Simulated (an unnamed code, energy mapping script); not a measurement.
# Spin model of SrCo2As2 from collinear orders, part 2 of 2

Wanted: the magnetic order of SrCo2As2, its couplings and an estimate of its ordering temperature, by PBE.

PBE; plane waves, collinear spin, no spin–orbit coupling.

So far. Step 3 (Order 1: parallel, cell A of 5 atoms): The run ends ferromagnetic. Step 4 (Order 2: compensated +−, cell A of 5 atoms): The run ends ferromagnetic, not as typed: a moment turned or collapsed in the SCF or in the program's search for a lower state.

**6. Parallel start in cell B (10 atoms)**

A new cell needs its own zero of energy.

Contents of input.yaml:

```yaml
crystal:
  lattice:
    - [-3.981514596, 3.981514596, 0.0]
    - [3.981514596, 3.981514596, 0.0]
    - [1.990757298, -1.990757298, -5.724363181]
  atoms:
    - { symbol: Sr, position: [0.0, 0.0, 0.0] }
    - { symbol: Sr, position: [0.5, 0.5, 0.0] }
    - { symbol: Co, position: [0.0, 0.25, 0.5], spin: 2.0 }
    - { symbol: Co, position: [0.5, 0.75, 0.5], spin: 2.0 }
    - { symbol: Co, position: [0.5, 0.25, 0.5], spin: 2.0 }
    - { symbol: Co, position: [0.0, 0.75, 0.5], spin: 2.0 }
    - { symbol: As, position: [0.64864529, 0.0, 0.29729058] }
    - { symbol: As, position: [0.14864529, 0.5, 0.29729058] }
    - { symbol: As, position: [0.35135471, 0.0, 0.70270942] }
    - { symbol: As, position: [0.85135471, 0.5, 0.70270942] }
magnetization:
  spin_polarized: true
kpoints:
  mp_grid: { grid: [6, 6, 6] }
hamiltonian:
  xc: pbe
scf:
  occupations: { method: fermi_dirac, width: 0.1 }
output:
  eigenvalues: true
```

The run is started by

```bash
$ dft run input.yaml --threads 4 --pin off --max-ram 8192MiB --backend cpu --events-out ev --progress --plain --runs-dir out
```

Numbers of over 12 decimals in the logs are rounded to 6 here.

The program printed:

```text
[...]
Crystal: 10 atoms, lattice volume = 181.490 Å³
Basis set: ecut = 420 eV, 3581 PW (Γ)
Bands: 94, of which v1, the nominal top of the filled ones, is band 74 counted from 1 (73 counted from 0)
Symmetry: 16 space group operations
[...]
k-points: 52 of 216
[...]
Starting moments: Σ|m| = 8 μB on 4 of 10 sites
[...]
k-point 0 ↑: bands = [... 70 lower, 11.8857, 12.0812, 12.1359, 12.1364, 12.1794, 12.5641, 12.5693, 13.7782, ... 16 higher]
  k-point 1 ↑: bands = [... 70 lower, 11.8868, 12.0776, 12.1686, 12.1690, 12.1794, 12.5655, 12.5682, 13.9085, ... 16 higher]
  k-point 2 ↑: bands = [... 70 lower, 12.0777, 12.1357, 12.1794, 12.2365, 12.2369, 12.5656, 12.5681, 14.1031, ... 16 higher]
  k-point 51 ↓: bands = [... 70 lower, 12.2736, 12.2736, 13.3199, 13.3199, 13.8869, 13.8869, 14.6763, 14.6763, ... 16 higher]
[key lines of the parts left out:]
SCF converged after 15 iterations
Magnetization: 2.1528 μB (75.0764 up, 72.9236 down)
Free energy (F): -47023.699177 eV
Fermi energy:    13.019016 eV
```

Elapsed: 51 s, on 4 threads of Arm Neoverse V1, shared host; peak memory 1.5 GiB.

The run ends ferromagnetic. For each magnetic atom its energy differs from the parallel run of the first cell by 0.15 meV, an error that one common reference would have brought in.

**7. Compensated +−−+ start in cell B (10 atoms)**

Reversing part of the moments probes the couplings between the two sets.

Edit input.yaml of step 6 so:

```diff
@@ -9,4 +9,4 @@
     - { symbol: Co, position: [0.0, 0.25, 0.5], spin: 2.0 }
-    - { symbol: Co, position: [0.5, 0.75, 0.5], spin: 2.0 }
-    - { symbol: Co, position: [0.5, 0.25, 0.5], spin: 2.0 }
+    - { symbol: Co, position: [0.5, 0.75, 0.5], spin: -2.0 }
+    - { symbol: Co, position: [0.5, 0.25, 0.5], spin: -2.0 }
     - { symbol: Co, position: [0.0, 0.75, 0.5], spin: 2.0 }
```

The program printed:

```text
[...]
Crystal: 10 atoms, lattice volume = 181.490 Å³
Basis set: ecut = 420 eV, 3581 PW (Γ)
Bands: 94, of which v1, the nominal top of the filled ones, is band 74 counted from 1 (73 counted from 0)
Symmetry: 8 space group operations
[...]
k-points: 52 of 216
[...]
Starting moments: Σ|m| = 8 μB on 4 of 10 sites
[...]
k-point 0 ↑: bands = [... 70 lower, 11.8856, 12.0812, 12.1359, 12.1363, 12.1794, 12.5641, 12.5693, 13.7782, ... 16 higher]
  k-point 1 ↑: bands = [... 70 lower, 11.8868, 12.0776, 12.1686, 12.1690, 12.1794, 12.5655, 12.5682, 13.9085, ... 16 higher]
  k-point 2 ↑: bands = [... 70 lower, 12.0776, 12.1357, 12.1794, 12.2365, 12.2369, 12.5656, 12.5681, 14.1031, ... 16 higher]
  k-point 51 ↓: bands = [... 70 lower, 12.2736, 12.2736, 13.3199, 13.3199, 13.8868, 13.8868, 14.6762, 14.6762, ... 16 higher]
[key lines of the parts left out:]
SCF converged after 3 iterations
Magnetization: 2.1528 μB (75.0764 up, 72.9236 down)
Free energy (F): -47023.699177 eV
Fermi energy:    13.019003 eV
```

It took 15 min on 4 threads; peak memory 5.1 GiB.

The run ends ferromagnetic, not as typed: a moment turned or collapsed in the SCF or in the program's search for a lower state.

**8. Order 5: compensated +−+−, cell B of 10 atoms**

Reversing part of the moments probes the couplings between the two sets.

Edit input.yaml of step 7 so:

```diff
@@ -10,4 +10,4 @@
     - { symbol: Co, position: [0.5, 0.75, 0.5], spin: -2.0 }
-    - { symbol: Co, position: [0.5, 0.25, 0.5], spin: -2.0 }
-    - { symbol: Co, position: [0.0, 0.75, 0.5], spin: 2.0 }
+    - { symbol: Co, position: [0.5, 0.25, 0.5], spin: 2.0 }
+    - { symbol: Co, position: [0.0, 0.75, 0.5], spin: -2.0 }
     - { symbol: As, position: [0.64864529, 0.0, 0.29729058] }
```

The program printed:

```text
Engine: dft, aarch64-unknown-linux-gnu
Pseudopotentials: kind: paw
Pseudopotential: Sr, paw, valence charge 10, recommended cutoff 420 eV (normal), Sr.paw
Pseudopotential: Co, paw, valence charge 17, recommended cutoff 420 eV (normal), Co.paw
Pseudopotential: As, paw, valence charge 15, recommended cutoff 420 eV (normal), As.paw
Functional definition: PBE
  parameter kappa = 0.804
  parameter beta = 0.066725
  exchange = pbe_x(kappa = kappa, mu = beta*pi^2/3)
  correlation = pbe_c(beta = beta)
Crystal: 10 atoms, lattice volume = 181.490 Å³
[...]
spin=Collinear: Kerker preconditioning applied to the charge; magnetization (m = ρ↑ − ρ↓) channel mixes plain (no charge-response kernel on spin).
[...]
this SCF's setup event announced max_iter 4: a cap that the engine derives, which gives way to 167 iterations because this look along open shells stands lower than the state that it set out from. From here on the SCF can send more iterations than it announced.
[...]
```

Elapsed: 16 min, on 4 threads; peak memory 5.1 GiB.

The run was stopped unfinished when the time set aside for it ran out, so what it printed is not taken as a result.

**9. Run 6 (uncompensated +++−; cell B, 10 atoms)**

Reversing part of the moments probes the couplings between the two sets.

Edit input.yaml of step 8 so:

```diff
@@ -9,3 +9,3 @@
     - { symbol: Co, position: [0.0, 0.25, 0.5], spin: 2.0 }
-    - { symbol: Co, position: [0.5, 0.75, 0.5], spin: -2.0 }
+    - { symbol: Co, position: [0.5, 0.75, 0.5], spin: 2.0 }
     - { symbol: Co, position: [0.5, 0.25, 0.5], spin: 2.0 }
```

The program printed:

```text
[...]
Crystal: 10 atoms, lattice volume = 181.490 Å³
Basis set: ecut = 420 eV, 3581 PW (Γ)
Bands: 94, of which v1, the nominal top of the filled ones, is band 74 counted from 1 (73 counted from 0)
Symmetry: 4 space group operations
[...]
k-points: 52 of 216 (time reversal used)
[...]
Starting moments: Σ|m| = 8 μB on 4 of 10 sites
[...]
k-point 0 ↑: bands = [... 70 lower, 11.8857, 12.0812, 12.1359, 12.1364, 12.1794, 12.5641, 12.5693, 13.7782, ... 16 higher]
  k-point 1 ↑: bands = [... 70 lower, 11.8868, 12.0776, 12.1686, 12.1691, 12.1795, 12.5655, 12.5682, 13.9085, ... 16 higher]
  k-point 2 ↑: bands = [... 70 lower, 12.0777, 12.1357, 12.1794, 12.2365, 12.2370, 12.5656, 12.5681, 14.1031, ... 16 higher]
  k-point 51 ↓: bands = [... 70 lower, 12.2737, 12.2737, 13.3199, 13.3199, 13.8869, 13.8869, 14.6763, 14.6763, ... 16 higher]
[key lines of the parts left out:]
SCF converged after 22 iterations
Magnetization: 2.1528 μB (75.0764 up, 72.9236 down)
Free energy (F): -47023.699177 eV
Fermi energy:    13.019030 eV
```

It took 2 min on 4 threads; peak memory 1.5 GiB.

The run ends ferromagnetic, not as typed: a moment turned or collapsed in the SCF or in the program's search for a lower state.

**10. Order 7: parallel, cell C of 10 atoms**

The parallel order again, as the reference for this cell.

This run holds the same structure in another cell (a 5.631 → 3.982 Å, b 5.631 → 6.379 Å, c 6.379 → 7.963 Å, α 90.0 → 108.2°, β 116.2 → 90.0°, γ 90.0 → 108.2°).

Contents of input.yaml:

```yaml
crystal:
  lattice:
    - [3.981514596, 0.0, 0.0]
    - [-1.990757298, 1.990757298, 5.724363181]
    - [0.0, -7.963029192, 0.0]
  atoms:
    - { symbol: Sr, position: [0.0, 0.0, 0.5] }
    - { symbol: Sr, position: [0.0, 0.0, 0.0] }
    - { symbol: Co, position: [0.25, 0.5, 0.375], spin: 2.0 }
    - { symbol: Co, position: [0.25, 0.5, 0.875], spin: 2.0 }
    - { symbol: Co, position: [0.75, 0.5, 0.625], spin: 2.0 }
    - { symbol: Co, position: [0.75, 0.5, 0.125], spin: 2.0 }
    - { symbol: As, position: [0.35135471, 0.70270942, 0.675677355] }
    - { symbol: As, position: [0.35135471, 0.70270942, 0.175677355] }
    - { symbol: As, position: [0.64864529, 0.29729058, 0.824322645] }
    - { symbol: As, position: [0.64864529, 0.29729058, 0.324322645] }
magnetization:
  spin_polarized: true
kpoints:
  mp_grid: { grid: [8, 8, 4] }
hamiltonian:
  xc: pbe
scf:
  occupations: { method: fermi_dirac, width: 0.1 }
output:
  eigenvalues: true
```

The program printed:

```text
[...]
Crystal: 10 atoms, lattice volume = 181.490 Å³
Basis set: ecut = 420 eV, 3577 PW (Γ)
Bands: 94, of which v1, the nominal top of the filled ones, is band 74 counted from 1 (73 counted from 0)
Symmetry: 8 space group operations
[...]
k-points: 78 of 256
[...]
Starting moments: Σ|m| = 8 μB on 4 of 10 sites
[...]
k-point 0 ↑: bands = [... 70 lower, 12.1335, 12.1335, 12.1750, 13.4960, 13.6050, 13.7588, 13.7771, 14.3536, ... 16 higher]
  k-point 1 ↑: bands = [... 70 lower, 11.8687, 11.9873, 12.5013, 13.0796, 13.3805, 13.4709, 14.2405, 14.5598, ... 16 higher]
  k-point 2 ↑: bands = [... 70 lower, 11.8752, 11.8752, 12.9536, 12.9536, 13.0286, 13.0286, 14.3969, 14.3969, ... 16 higher]
  k-point 77 ↓: bands = [... 70 lower, 12.1847, 12.1847, 12.7497, 12.7497, 13.3220, 13.3220, 13.6122, 13.6122, ... 16 higher]
[key lines of the parts left out:]
SCF converged after 15 iterations
Magnetization: 2.1939 μB (75.0970 up, 72.9030 down)
Free energy (F): -47023.699698 eV
Fermi energy:    13.018081 eV
```

Run time: 80 s. Hardware: 4 threads; peak memory 1.9 GiB.

The run ends ferromagnetic. For each magnetic atom its energy differs from the parallel run of the first cell by 0.00 meV, an error that one common reference would have brought in.

**11. Order 8: compensated +−+−, cell C of 10 atoms**

Reversing part of the moments probes the couplings between the two sets.

Edit input.yaml of step 10 so:

```diff
@@ -9,5 +9,5 @@
     - { symbol: Co, position: [0.25, 0.5, 0.375], spin: 2.0 }
-    - { symbol: Co, position: [0.25, 0.5, 0.875], spin: 2.0 }
+    - { symbol: Co, position: [0.25, 0.5, 0.875], spin: -2.0 }
     - { symbol: Co, position: [0.75, 0.5, 0.625], spin: 2.0 }
-    - { symbol: Co, position: [0.75, 0.5, 0.125], spin: 2.0 }
+    - { symbol: Co, position: [0.75, 0.5, 0.125], spin: -2.0 }
     - { symbol: As, position: [0.35135471, 0.70270942, 0.675677355] }
```

The program printed:

```text
[...]
Crystal: 10 atoms, lattice volume = 181.490 Å³
Basis set: ecut = 420 eV, 3577 PW (Γ)
Bands: 94, of which v1, the nominal top of the filled ones, is band 74 counted from 1 (73 counted from 0)
Symmetry: 4 space group operations
[...]
k-points: 78 of 256
[...]
Starting moments: Σ|m| = 8 μB on 4 of 10 sites
[...]
k-point 0 ↑: bands = [... 70 lower, 12.4622, 12.4622, 13.2287, 13.8258, 13.8372, 13.8622, 14.0040, 14.7523, ... 16 higher]
  k-point 1 ↑: bands = [... 70 lower, 12.3714, 12.3758, 13.3340, 13.3485, 13.6050, 13.8468, 14.5686, 14.7529, ... 16 higher]
  k-point 2 ↑: bands = [... 70 lower, 12.2786, 12.2786, 13.2578, 13.2578, 13.6096, 13.6096, 14.6351, 14.6351, ... 16 higher]
  k-point 77 ↓: bands = [... 70 lower, 11.8081, 11.8081, 12.4636, 12.4636, 12.8323, 12.8323, 13.0019, 13.0019, ... 16 higher]
[key lines of the parts left out:]
SCF converged after 2 iterations
Magnetization: -2.1940 μB (72.9030 up, 75.0970 down)
Free energy (F): -47023.699698 eV
Fermi energy:    13.018074 eV
```

The job ended after 13 min (4 threads; peak memory 6.2 GiB; 50 min of CPU time).

The run ends ferromagnetic, not as typed: a moment turned or collapsed in the SCF or in the program's search for a lower state.

**12. From energies to couplings**

Each energy difference is a sum of couplings weighted by the pairs that the order reverses. A few near shells are fitted to the differences by least squares. Energies are those extrapolated to zero occupation width, not the free energies F.

Energies from the parallel order of the same cell:

```
                                                    order  atoms  energy (meV a magnetic atom)  moments (μB)  moments kept as typed
                                       parallel in cell A      5                          0.00          0.53                    yes
    compensated +− in cell A (typed; ended ferromagnetic)      5                          0.00          0.53                     no
                                       parallel in cell B     10                          0.00          0.53                    yes
  compensated +−−+ in cell B (typed; ended ferromagnetic)     10                          0.00          0.53                     no
uncompensated +++− in cell B (typed; ended ferromagnetic)     10                          0.00          0.53                     no
                                       parallel in cell C     10                          0.00          0.53                    yes
  compensated +−+− in cell C (typed; ended ferromagnetic)     10                          0.00          0.53                     no
```

No pair of orders in one cell converged with its signs kept, so no coupling can be fitted.

**13. Summary of results**

- couplings: not obtained

What this shows: No pair of a parallel and an opposed order came out as typed: 1 of 8 runs did not finish, and those that did end ferromagnetic. That shows what these starts end on, not which order is the ground state.

[Logs and program files are shortened in this print: banners, set-up blocks, solver, clock and traceback lines can be left out without a mark of their own.]

[Logs are printed without paths, hosts, clocks, repeated set-up lines and the standing remarks that a program may print on its own settings, such as how far it seeks lower states.]

[Hosts, paths, dates, database ids (printed as entryN), source tags and the programs' standing remarks are cut or masked in the printed files.]

[Where a cell is said to come from a database of computed structures, the database is the Materials Project.]
